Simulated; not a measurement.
**Collinear magnetic orders of LaFe2Ge2**

Wanted: the moments of LaFe2Ge2 and the energy of each order that was tried.

Calculated with an electronic-structure code; PBEsol; plane-wave spin-polarised DFT, collinear, default PAW files, self-consistent single point.

## Step 1: The starting structure

Symmetry: I4/mmm, No. 139, tetragonal system. The conventional cell has a = 4.081 Å, b = 4.081 Å, c = 10.958 Å, α = 90.00°, β = 90.00°, γ = 90.00°. Nearest to La lie 8 Ge at 3.18 Å and 8 Fe at 3.42 Å. Fe has 4 Ge at 2.48 Å and 4 Fe at 2.89 Å and 4 La at 3.42 Å nearest. Nearest to Ge lie 4 Fe at 2.48 Å and 1 Ge at 2.65 Å and 4 La at 3.18 Å. Farther neighbours are not listed.

## Step 2: Start 1: ferro ++

The first start has every moment pointing the same way.

The input, input.yaml:

```yaml
crystal:
  lattice:
    - [-2.0405867247, 2.0405867247, 5.4789382642]
    - [2.0405867247, -2.0405867247, 5.4789382642]
    - [2.0405867247, 2.0405867247, -5.4789382642]
  atoms:
    - { symbol: La, position: [0.0, 0.0, 0.0] }
    - { symbol: Fe, position: [0.75, 0.25, 0.5], spin: 2.8 }
    - { symbol: Fe, position: [0.25, 0.75, 0.5], spin: 2.8 }
    - { symbol: Ge, position: [0.62101412, 0.62101412, 0.0] }
    - { symbol: Ge, position: [0.37898588, 0.37898588, 0.0] }
magnetization:
  spin_polarized: true
kpoints:
  mp_grid: { grid: [14, 14, 14] }
hamiltonian:
  xc: pbesol
scf:
  occupations: { method: fermi_dirac, width: 0.1 }
  lower_state_search: "off"
checkpoint:
  write: ground.run
  compress: false
  write_wavefunctions: false
  write_every: 100000
```

On the command line:

```console
dft run input.yaml --threads 4 --pin off --max-ram 8192MiB --backend cpu --events-out ev --progress --plain --runs-dir out
```

Numbers of over 12 decimals in the logs are rounded to 6 here.

The log of the run:

```text
basis.fft_grid_basis auto: the FFT boxes are laid along the combinations [[1, 0, 1], [0, 1, 1], [0, 0, 1]] of the cell's own vectors, 4.081, 4.081 and 6.192 Å long. The dense box has 30×30×45 points. Along the cell's own vectors, as sized, it would have 45×45×45, 2.25 times as many. Of the 16 symmetry operations that the crystal satisfies within crystal.symmetry.tolerance (time reversal apart; of a slab, those that k [...]
Engine: dft, aarch64-unknown-linux-gnu
Pseudopotentials: kind: paw
Pseudopotential: La, paw, valence charge 11, recommended cutoff 420 eV (normal), La.paw
Pseudopotential: Fe, paw, valence charge 16, recommended cutoff 420 eV (normal), Fe.paw
Pseudopotential: Ge, paw, valence charge 14, recommended cutoff 420 eV (normal), Ge.paw
Functional definition: PBEsol
  exchange = pbesol_x
  correlation = pbesol_c
Crystal: 5 atoms, lattice volume = 91.257 Å³
Basis set: ecut = 420 eV, 1799 PW (Γ), FFT grids on a1+a3, a2+a3, a3
Bands: 46, of which v1, the nominal top of the filled ones, is band 36 counted from 1 (35 counted from 0)
Symmetry: 16 space group operations
Space group: I4/mmm (ITA 139), of the structure as read, at distance tolerance 4.5e-5 Å
Magnetic group: BNS 139.531 (UNI 1191), of the structure as read, at distance tolerance 4.5e-5 Å
k-points: 244 of 2744
Non-local potential: La, projectors of the file, l = 0: 3, l = 1: 2, l = 2: 2, l = 3: 3
Non-local potential: Fe, projectors of the file, l = 0: 3, l = 1: 2, l = 2: 3, l = 3: 1
Non-local potential: Ge, projectors of the file, l = 0: 2, l = 1: 2, l = 2: 3, l = 3: 1
PAW form: soft (Blöchl's): semilocal exchange-correlation on the pseudo side does not see the compensation charge
PAW frozen core: La, regenerated for the run's functional, and the local potential with it (the file was generated under x = pbe(κ = 0.804, μ = 0.219515), c = pbe(β = 0.066725))
PAW frozen core: Fe, regenerated for the run's functional, and the local potential with it (the file was generated under x = pbe(κ = 0.804, μ = 0.219515), c = pbe(β = 0.066725))
PAW frozen core: Ge, regenerated for the run's functional, and the local potential with it (the file was generated under x = pbe(κ = 0.804, μ = 0.219515), c = pbe(β = 0.066725))
PAW one-centre angular grid: La, 590 points (default); XC on 64 Gauss nodes
PAW one-centre angular grid: Fe, 590 points (default); XC on 64 Gauss nodes
PAW one-centre angular grid: Ge, 590 points (default); XC on 64 Gauss nodes
Initial density: superposition of atomic densities (chi_scale 0.1, normalization cell, long waves kept (reshape's long-wave potential 0.00 eV rms))
Starting moments: Σ|m| = 5.6 μB on 2 of 5 sites
Initial wavefunctions: pseudopotential atomic-orbital guess
Functional: x = pbesol(κ = 0.804, μ = 0.123457), c = pbesol(β = 0.046)
SCF iter   1: F=—  HF=-23569.135211 eV  |F-HF|=—  |Δ(HF+E_count)|=         —  Δρ=5.61e-2 (↑5.61e-2 ↓5.25e-2)  dr2=1.21e1  dr2_m=9.49e-2  M=5.154 μB ∫|m|=5.584 μB  β_m=1.00  ethr=3.10e-3  ⟨swp⟩=5.8  Hψ=72233  notcnv=0
preconditioner: auto → Kerker (q_TF=auto, 2.617 Å⁻¹)  [metal: Δε(μ)=0.003 eV  Ē_g=13.237 eV  σ=0.100 eV  W_gap=0.01  n_scr=32 (ndim 8)  ℏωp=28.3 eV  f_vac=0.000  D(μ)=4.11/eV (n_scr^D=32)]
spin=Collinear: Kerker preconditioning applied to the charge; magnetization (m = ρ↑ − ρ↓) channel mixes plain (no charge-response kernel on spin).
SCF iter   2: F=—  HF=-23568.475427 eV  |F-HF|=—  |Δ(HF+E_count)|=   6.60e-1  Δρ=2.98e-2 (↑1.52e-2 ↓2.98e-2)  dr2=1.61e0  dr2_m=8.52e-2  M=4.582 μB ∫|m|=5.113 μB  β_m=0.30  ethr=3.10e-3  ⟨swp⟩=3.1  Hψ=49595  notcnv=0
SCF iter   3: F=—  HF=-23568.263262 eV  |F-HF|=—  |Δ(HF+E_count)|=   2.12e-1  Δρ=1.21e-2 (↑1.19e-2 ↓1.21e-2)  dr2=6.14e-1  dr2_m=3.15e-3  M=4.836 μB ∫|m|=5.374 μB  β_m=0.30  ethr=2.27e-3  ⟨swp⟩=2.1  Hψ=34401  notcnv=0
SCF iter   4: F=—  HF=-23568.146336 eV  |F-HF|=—  |Δ(HF+E_count)|=   1.17e-1  Δρ=7.75e-3 (↑3.03e-3 ↓7.75e-3)  dr2=6.44e-2  dr2_m=1.28e-2  M=4.720 μB ∫|m|=5.240 μB  β_m=0.30  ethr=8.65e-4  ⟨swp⟩=2.6  Hψ=42731  notcnv=0
SCF iter   5: F=—  HF=-23568.151524 eV  |F-HF|=—  |Δ(HF+E_count)|=   5.19e-3  Δρ=6.13e-3 (↑2.12e-3 ↓6.13e-3)  dr2=3.88e-2  dr2_m=9.19e-3  M=4.701 μB ∫|m|=5.223 μB  β_m=0.30  ethr=9.07e-5  ⟨swp⟩=2.0  Hψ=41133  notcnv=0
SCF iter   6: F=—  HF=-23568.150189 eV  |F-HF|=—  |Δ(HF+E_count)|=   1.33e-3  Δρ=3.00e-3 (↑2.02e-3 ↓3.00e-3)  dr2=3.76e-3  dr2_m=4.66e-3  M=4.705 μB ∫|m|=5.231 μB  β_m=0.30  ethr=5.46e-5  ⟨swp⟩=2.0  Hψ=40507  notcnv=0
SCF iter   7: F=—  HF=-23568.151099 eV  |F-HF|=—  |Δ(HF+E_count)|=   9.10e-4  Δρ=2.68e-3 (↑2.68e-3 ↓1.11e-3)  dr2=7.77e-3  dr2_m=1.84e-3  M=4.715 μB ∫|m|=5.245 μB  β_m=1.00  ethr=5.29e-6  ⟨swp⟩=2.0  Hψ=39296  notcnv=0
SCF iter   8: F=—  HF=-23568.154168 eV  |F-HF|=—  |Δ(HF+E_count)|=   3.07e-3  Δρ=1.60e-3 (↑1.60e-3 ↓8.37e-4)  dr2=4.74e-3  dr2_m=2.55e-4  M=4.696 μB ∫|m|=5.233 μB  β_m=0.30  ethr=5.29e-6  ⟨swp⟩=1.9  Hψ=31183  notcnv=0
SCF iter   9: F=—  HF=-23568.153801 eV  |F-HF|=—  |Δ(HF+E_count)|=   3.66e-4  Δρ=1.39e-3 (↑8.00e-4 ↓1.39e-3)  dr2=7.88e-4  dr2_m=8.72e-4  M=4.672 μB ∫|m|=5.209 μB  β_m=0.30  ethr=5.29e-6  ⟨swp⟩=2.2  Hψ=40474  notcnv=0
Mixer restart at iter 9: flushing history
spin-set hold released at iteration 9 (site moments contracting): the magnetisation degrees of freedom join the quasi-Newton model from the next iteration; the mixer history was flushed
SCF iter  10: F=—  HF=-23568.154247 eV  |F-HF|=—  |Δ(HF+E_count)|=   4.45e-4  Δρ=1.54e-3 (↑6.76e-4 ↓1.54e-3)  dr2=1.17e-3  dr2_m=9.62e-4  M=4.661 μB ∫|m|=5.198 μB  β_m=0.65  ethr=1.11e-6  ⟨swp⟩=1.7  Hψ=26186  notcnv=0
SCF iter  11: F=—  HF=-23568.155619 eV  |F-HF|=—  |Δ(HF+E_count)|=   1.37e-3  Δρ=1.70e-3 (↑1.70e-3 ↓1.01e-3)  dr2=6.07e-3  dr2_m=1.17e-4  M=4.649 μB ∫|m|=5.184 μB  β_m=0.55  ethr=1.11e-6  ⟨swp⟩=2.2  Hψ=40078  notcnv=0
SCF iter  12: F=—  HF=-23568.155128 eV  |F-HF|=—  |Δ(HF+E_count)|=   4.91e-4  Δρ=9.56e-4 (↑3.35e-4 ↓9.56e-4)  dr2=5.89e-4  dr2_m=3.34e-4  M=4.622 μB ∫|m|=5.157 μB  β_m=0.70  ethr=1.11e-6  ⟨swp⟩=2.0  Hψ=41220  notcnv=0
SCF iter  13: F=—  HF=-23568.155173 eV  |F-HF|=—  |Δ(HF+E_count)|=   4.48e-5  Δρ=3.58e-4 (↑3.58e-4 ↓1.03e-4)  dr2=7.79e-5  dr2_m=3.12e-5  M=4.618 μB ∫|m|=5.152 μB  β_m=0.68  ethr=8.30e-7  ⟨swp⟩=2.0  Hψ=35297  notcnv=0
SCF iter  14: F=—  HF=-23568.155159 eV  |F-HF|=—  |Δ(HF+E_count)|=   1.37e-5  Δρ=1.30e-4 (↑1.30e-4 ↓2.55e-5)  dr2=1.05e-5  dr2_m=3.92e-6  M=4.613 μB ∫|m|=5.146 μB  β_m=0.72  ethr=1.10e-7  ⟨swp⟩=2.0  Hψ=32653  notcnv=0
SCF iter  15: F=—  HF=-23568.155159 eV  |F-HF|=—  |Δ(HF+E_count)|=   3.75e-7  Δρ=6.13e-5 (↑2.05e-5 ↓6.13e-5)  dr2=7.95e-6  dr2_m=4.33e-7  M=4.609 μB ∫|m|=5.142 μB  β_m=0.83  ethr=1.48e-8  ⟨swp⟩=2.0  Hψ=34632  notcnv=0
SCF iter  16: F=—  HF=-23568.155160 eV  |F-HF|=—  |Δ(HF+E_count)|=   8.99e-8  Δρ=4.14e-5 (↑2.62e-5 ↓4.14e-5)  dr2=4.91e-6  dr2_m=6.29e-8  M=4.609 μB ∫|m|=5.142 μB  β_m=0.68  ethr=1.12e-8  ⟨swp⟩=1.0  Hψ=22456  notcnv=0
SCF iter  17: F=-23568.155159 eV  HF=-23568.155159 eV  |F-HF|=8.36e-8  |Δ(HF+E_count)|=   3.72e-7  Δρ=4.01e-6 (↑4.01e-6 ↓3.82e-6)  dr2=7.98e-8  dr2_m=3.60e-10  M=4.610 μB ∫|m|=5.142 μB  ethr=1.41e-10  ⟨swp⟩=2.1  Hψ=64694  notcnv=0
SCF 1 converged in 17 iterations: F = -23568.155159 eV  dr2 = 7.98e-8
  greatest PAW one-centre occupation: 1.002 electrons in one spin orbital (limit 2), on the Fe atom at site 2 (counted from 0), in its partial waves of l = 1
SCF converged after 17 iterations
Magnetization: 4.6096 μB (37.8048 up, 33.1952 down)
Absolute magnetization: 5.1498 μB (∫|ρ↑−ρ↓|, with the PAW one-centre terms)
Spin contamination: 0.2449 ħ² per cell (⟨S²⟩ above its minimum at these occupations)
Per-site moments (μB) at R_I (Å): [(0.00262192, 1.310064), (2.332176, 1.023941), (2.332176, 1.023941), (-0.046166, 1.023941), (-0.046166, 1.023941)]
Free energy (F): -23568.155159 eV
Harris-Foulkes:  -23568.155159 eV  (|F-HF|=8.36e-8)
Internal energy: -23568.009574 eV  (E = F + TS)
E sigma→0 (E₀):  -23568.082367 eV
Entropy (-TS):   -0.145585 eV (-29.117 meV/atom)
Fermi energy:    13.393115 eV
--- Per-component energies (eV) ---
  E_band       = -753.127520
  E_kinetic    = 1114.038156
  E_local      = -10626.492041  (includes V_loc(G=0)·N_el)
  E_nonlocal   = 1383.681981
  E_hartree    = 4623.579094
  E_xc         = -521.899515
  E_vxc        = -578.730279  (∫ρ·V_xc dr)
  E_paw        = -11960.639889  (= ΣΔE_a)
  E_vpaw       = -1292.762029  (= ΣTr[D̂ρ^β])
  E_aug_tail   = 0.002177  (compensation charges beyond the density's cutoff)
  E_ewald      = -7582.643322
  E_core_change = 2.363785  (= ΣΔE_core)
  E_smearing   = -0.145585  (= −TS)
  E_closure    = 0.000000  (closes the sum)
  Σ components = -23568.155159   (vs F -23568.155159, Δ=0.00e0)
```

Wall time 58 s (4 threads of Arm Neoverse V1, shared host); peak memory 1.4 GiB; 3.7 min of CPU time.

Site moment by atom:

| atom | site moment (μB) |
| --- | --- |
| La1 | 0.00 |
| Fe2 | 2.33 |
| Fe3 | 2.33 |
| Ge4 | -0.05 |
| Ge5 | -0.05 |

The run ends ferromagnetic, with moments up to 2.33 μB.

## Step 3: Start 2: antiferro +−

Opposed moments come next; the k mesh has the same density, so that energies compare.

Edit input.yaml of step 2 so:

```diff
@@ -8,3 +8,3 @@
     - { symbol: Fe, position: [0.75, 0.25, 0.5], spin: 2.8 }
-    - { symbol: Fe, position: [0.25, 0.75, 0.5], spin: 2.8 }
+    - { symbol: Fe, position: [0.25, 0.75, 0.5], spin: -2.8 }
     - { symbol: Ge, position: [0.62101412, 0.62101412, 0.0] }
@@ -25 +25,6 @@
   write_every: 100000
+output:
+  write_density: true
+  write_potential: true
+  elf: true
+  volumetric_format: npy
```

The log of the run:

```text
[...]
Crystal: 5 atoms, lattice volume = 91.257 Å³
Basis set: ecut = 420 eV, 1799 PW (Γ)
Bands: 46, of which v1, the nominal top of the filled ones, is band 36 counted from 1 (35 counted from 0)
Symmetry: 8 space group operations
[...]
k-points: 244 of 2744 (time reversal used)
[...]
Starting moments: Σ|m| = 5.6 μB on 2 of 5 sites
Starting magnetic order: antiferromagnet; an inversion exchanges its spin sublattices: spin-degenerate at every k-point
[...]
SCF iter   1: F=—  HF=-23569.008792 eV  |F-HF|=—  |Δ(HF+E_count)|=         —  Δρ=5.68e-2 (↑5.68e-2 ↓5.68e-2)  dr2=1.31e1  dr2_m=1.27e-1  M=-0.000 μB ∫|m|=5.511 μB  β_m=1.00  ethr=3.10e-3  ⟨swp⟩=5.9  Hψ=73535  notcnv=0
[...]
SCF iter  22: F=-23568.032417 eV  HF=-23568.032417 eV  |F-HF|=3.88e-8  |Δ(HF+E_count)|=   3.30e-8  Δρ=4.19e-6 (↑2.03e-6 ↓4.19e-6)  dr2=4.08e-8  dr2_m=1.14e-9  M=0.000 μB ∫|m|=4.517 μB  ethr=1.41e-10  ⟨swp⟩=1.0  Hψ=49757  notcnv=0
SCF 1 converged in 22 iterations: F = -23568.032417 eV  dr2 = 4.08e-8
[...]
SCF converged after 22 iterations
Magnetization: 0.0001 μB (35.5000 up, 35.5000 down)
Absolute magnetization: 4.5233 μB (∫|ρ↑−ρ↓|, with the PAW one-centre terms)
[...]
Per-site moments (μB) at R_I (Å): [(8.594311210295211e-7, 1.310064), (2.008589, 1.023941), (-2.008544, 1.023941), (-3.5011132684283224e-7, 1.023941), (-3.501113266596915e-7, 1.023941)]
Free energy (F): -23568.032417 eV
[...]
Internal energy: -23567.811659 eV  (E = F + TS)
E sigma→0 (E₀):  -23567.922038 eV
Entropy (-TS):   -0.220759 eV (-44.152 meV/atom)
Fermi energy:    13.446612 eV
[...]
--- Band table (eV; the first three rows and the last of 488) ---
  k-point 0 ↑: bands = [... 32 lower, 12.8269, 13.0636, 13.0636, 13.2450, 13.4128, 13.9969, 14.9325, 14.9325, ... 6 higher]
  k-point 1 ↑: bands = [... 32 lower, 12.7617, 12.9394, 13.1453, 13.3130, 13.3999, 14.0496, 14.6232, 15.0105, ... 6 higher]
  k-point 2 ↑: bands = [... 32 lower, 12.6886, 12.7055, 13.2844, 13.2965, 13.3938, 14.1655, 14.1777, 15.2123, ... 6 higher]
  k-point 243 ↓: bands = [... 32 lower, 12.6642, 13.3548, 13.4689, 13.4689, 14.0024, 14.1810, 15.1445, 15.4205, ... 6 higher]
```

Wall time 2.5 min (4 threads); peak memory 1.5 GiB; 9.9 min of CPU time.

Site moment by atom:

| atom | site moment (μB) |
| --- | --- |
| La1 | 0.00 |
| Fe2 | 2.01 |
| Fe3 | -2.01 |
| Ge4 | 0.00 |
| Ge5 | 0.00 |

The run ends antiferromagnetic, with moments up to 2.01 μB, 24.5 meV an atom above the first run in free energy.

Spin density in the ac plane of the conventional cell at fractional y = 0.000, with atoms of La and Fe and Ge within 0.2 Å of it.

Ten even steps from '_' (-3.6 e/Å³) to '@' (3.6 e/Å³), each cell a mean:
```
++++++++==============++++++
++++++++==============++++++
++++++++++++++++++++++++++++
++++++++++++++++++++++++++++
++++++++++++++++++++++++++++
++++++++++**%%@@##++++++++++
++++++++++++##%%**++++++++++
++++==++++++++++++++++====++
++========++++++++========++
++++======================++
++========================++
++++++========++======++++++
++++++++++++++++++++++++++++
++++++++++++++++++++++++++++
++++++++++++++++++++++++++++
++++++++++========++++++++++
++++++==================++++
++========--..__::========++
++==========::..--========++
++========================++
++++======================++
++++++++++++++++++++++++==++
++==++++++++++++++++++++==++
++++++++++++++++++++++++++++
```
Columns run along a (4.1 Å), rows up along c (11.0 Å), edges of the conventional cell, whose origin can differ from the input's. Atoms in or near the plane, at fractional coordinates: La at (0.00, 0.00), Fe at (0.50, 0.75), Fe at (0.50, 0.25), Ge at (0.00, 0.62), Ge at (0.00, 0.38).

Valence density in the ac plane of the conventional cell at fractional y = 0.000, with atoms of La and Fe and Ge within 0.2 Å of it. It is the smooth field of the valence electrons, not physical close to the nuclei.

Values in e/Å³, 24 rows by 14 columns, each cell a mean:
```
 2  2  1  1  0  0  0  0  0  0  0  1  2  2
 1  1  1  0  0  0  0  0  0  0  0  1  1  1
 0  0  0  0  0  0  0  0  0  0  0  0  0  0
 0  0  0  0  0  0  0  0  0  0  0  0  0  0
 0  0  0  0  0  1  4  5  3  1  0  0  0  0
 0  0  0  0  1  6 20 26 13  3  1  0  0  0
 0  0  0  0  1  4 14 18  9  2  1  0  0  0
 2  1  1  0  0  1  2  2  1  1  0  0  1  2
32 10  2  1  0  0  0  0  0  0  0  1  4 20
25  8  1  0  0  0  0  0  0  0  0  1  3 16
 1  1  0  0  0  0  0  0  0  0  0  0  1  1
 0  0  0  0  0  0  0  0  0  0  0  0  0  0
 0  0  0  0  0  0  0  0  0  0  0  0  0  0
 5  2  1  0  0  0  0  0  0  0  0  0  1  3
38 12  2  0  0  0  0  0  0  0  0  1  4 24
17  6  1  0  0  0  0  0  0  0  0  1  2 11
 1  1  0  0  1  2  4  5  3  1  0  0  0  1
 0  0  0  0  1  6 20 26 13  3  1  0  0  0
 0  0  0  0  1  4 14 18  9  2  0  0  0  0
 0  0  0  0  0  1  2  2  1  0  0  0  0  0
 0  0  0  0  0  0  0  0  0  0  0  0  0  0
 1  1  0  0  0  0  0  0  0  0  0  0  0  1
 2  1  1  1  0  0  0  0  0  0  0  1  1  2
 1  2  2  1  0  0  0  0  0  0  1  1  2  1
```
Columns run along a (4.1 Å), rows up along c (11.0 Å), edges of the conventional cell, whose origin can differ from the input's. Atoms in or near the plane, at fractional coordinates: La at (0.00, 0.00), Fe at (0.50, 0.75), Fe at (0.50, 0.25), Ge at (0.00, 0.62), Ge at (0.00, 0.38).

ELF in the ac plane of the conventional cell at fractional y = 0.000, with atoms of La and Fe and Ge within 0.2 Å of it. It is the smooth field of the valence electrons, not physical close to the nuclei.

Ten even steps from '_' (0.04) to '@' (0.82), each cell a mean:
```
--**@@%%==......__..**@@%%==
@@@@%%++::..::::....--**@@@@
++==::....::------::....--==
__......::..::::..::......__
::::::....--==++--::..::::::
----::..::++%%@@##==..::----
======::::==##%%**--::--====
::--==++--::----::::==++==::
____--++**==::::--++**==::__
__..--++**++==--==****==::__
----==++++--::::--==++++==--
****++++--::......::==++****
++++++++==::......--==++++++
..::==++++==--::--++++++--::
____--++**++----==****==..__
__..--++++--::::::==++==::__
--======::--==++--::--====--
====--::::++%%@@##==..::====
----::..::++##%%**--..::::--
....::....::----::....::....
........::::::::::::........
##**==::..::----::....--++##
%%@@@@**::....::....==%%@@%%
__++@@@@==________::##@@##::
```
Columns run along a (4.1 Å), rows up along c (11.0 Å), edges of the conventional cell, whose origin can differ from the input's. Atoms in or near the plane, at fractional coordinates: La at (0.00, 0.00), Fe at (0.50, 0.75), Fe at (0.50, 0.25), Ge at (0.00, 0.62), Ge at (0.00, 0.38).

## Step 4: Start 3: antiferro q=(1/2,1/2,1/2) +−−+

Wavevectors q are in fractions of the reciprocal vectors of the first cell as typed.

This order needs a doubled cell of 10 atoms.

input.yaml, the sections that differ from step 3:

```yaml
crystal:
  lattice:
    - [-4.0811734494, 4.0811734494, 10.9578765284]
    - [0.0, 0.0, 10.9578765284]
    - [0.0, 4.0811734494, 0.0]
  atoms:
    - { symbol: La, position: [0.0, 0.0, 0.0] }
    - { symbol: La, position: [0.5, 0.0, 0.0] }
    - { symbol: Fe, position: [0.0, 0.25, 0.5], spin: 2.8 }
    - { symbol: Fe, position: [0.5, 0.25, 0.5], spin: -2.8 }
    - { symbol: Fe, position: [0.5, 0.75, 0.5], spin: -2.8 }
    - { symbol: Fe, position: [0.0, 0.75, 0.5], spin: 2.8 }
    - { symbol: Ge, position: [0.0, 0.62101412, 0.0] }
    - { symbol: Ge, position: [0.5, 0.62101412, 0.0] }
    - { symbol: Ge, position: [0.0, 0.37898588, 0.0] }
    - { symbol: Ge, position: [0.5, 0.37898588, 0.0] }
kpoints:
  mp_grid: { grid: [7, 14, 14] }
# magnetization, hamiltonian, scf, checkpoint: as in step 3
# output: removed
```

The log of the run:

```text
[...]
Crystal: 10 atoms, lattice volume = 182.514 Å³
Basis set: ecut = 420 eV, 3589 PW (Γ)
Bands: 92, of which v1, the nominal top of the filled ones, is band 71 counted from 1 (70 counted from 0)
Symmetry: 16 space group operations
[...]
k-points: 144 of 1372
[...]
Starting moments: Σ|m| = 11.2 μB on 4 of 10 sites
[...]
Free energy (F): -47136.258574 eV
[...]
Internal energy: -47135.869777 eV  (E = F + TS)
E sigma→0 (E₀):  -47136.064175 eV
Entropy (-TS):   -0.388797 eV (-38.880 meV/atom)
Fermi energy:    13.408903 eV
[...]
[key lines of the parts left out:]
SCF converged after 18 iterations
Magnetization: 0.0000 μB (71.0000 up, 71.0000 down)
```

The job ended after 81 s (4 threads; peak memory 2.8 GiB; 5.4 min of CPU time).

Site moment by atom:

| atom | site moment (μB) |
| --- | --- |
| La1 | 0.00 |
| La2 | 0.00 |
| Fe3 | 2.14 |
| Fe4 | -2.14 |
| Fe5 | -2.14 |
| Fe6 | 2.14 |
| Ge7 | 0.00 |
| Ge8 | 0.00 |
| Ge9 | 0.00 |
| Ge10 | 0.00 |

The run ends antiferromagnetic, with moments up to 2.14 μB, 5.17 meV an atom above the first run in free energy.

(Continued in part 2 of 2.)

[Logs and program files are shortened in this print: banners, set-up blocks, solver, clock and traceback lines can be left out without a mark of their own.]

[Logs are printed without paths, hosts, clocks, repeated set-up lines and the standing remarks that a program may print on its own settings, such as how far it seeks lower states.]

[Hosts, paths, dates, database ids (printed as entryN), source tags and the programs' standing remarks are cut or masked in the printed files.]

[Where a cell is said to come from a database of computed structures, the database is the Materials Project.]
